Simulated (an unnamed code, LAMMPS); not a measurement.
# Settings and their price: amorphous 32Ga2O3-68GeO2 (mol %) (69 atoms)

Density of this cell: 4.16 g/cm³. The cell holds 69 atoms: 12 Ga, 13 Ge and 44 O. Its edges and angles: a = 9.971 Å, b = 9.971 Å, c = 9.971 Å, α = 90.0°, β = 90.0°, γ = 90.0°. 69 atoms (12 Fe, 13 Ge, 44 O) placed at random at 3.95 g/cm³, melted at 5000 K for 10 ps at fixed volume with the Morse and Coulomb pair potential with partial charges (Pedone, Malavasi, Menziani, Cormack and Segre, J. Phys. Chem. B 110, 11780 (2006)). Quenched from 5000 K to 300 K at 20 K/ps and fixed volume, held 5 ps, then minimised at fixed cell. Then Fe was replaced by Ga and the cell scaled by 1.006 (the potential has no terms for the new elements, so the cell is a start for a DFT relaxation).

Geometry: as in the input.

Reference run: Kohn-Sham DFT, PBE, PAW (set soft_2), plane waves (unnamed code), cutoff 420 eV, Γ point, fixed occupations.

| Property | Result |
| --- | --- |
| r.m.s. force component | 0.9118 eV/Å |
| pressure | -1.053 GPa |
| gap (highest filled to lowest empty level) | 0.4862 eV |
| SCF cycles | 10 |
| time | 7.4 s on 4 threads of Intel Xeon Platinum 8559C (Emerald Rapids), shared host |

Variants, in no order:
A. dispersion D3(BJ)+ATM
B. support functions low
C. cutoff 200 eV
D. functional BLYP

Q: Order the variants from the smallest to the largest r.m.s. change of the forces.

B, A, D, C.

```tsv
variant	Δ force, r.m.s. (meV/Å)	share of r.m.s. force (%)
B. support functions low	4.83	0.530
A. dispersion D3(BJ)+ATM	8.48	0.931
D. functional BLYP	50.7	5.56
C. cutoff 200 eV	533	58.4
```

[Logs are printed without paths, hosts, clocks, repeated set-up lines and the standing remarks that a program may print on its own settings, such as how far it seeks lower states.]

[Hosts, paths, dates, database ids (printed as entryN), source tags and the programs' standing remarks are cut or masked in the printed files.]
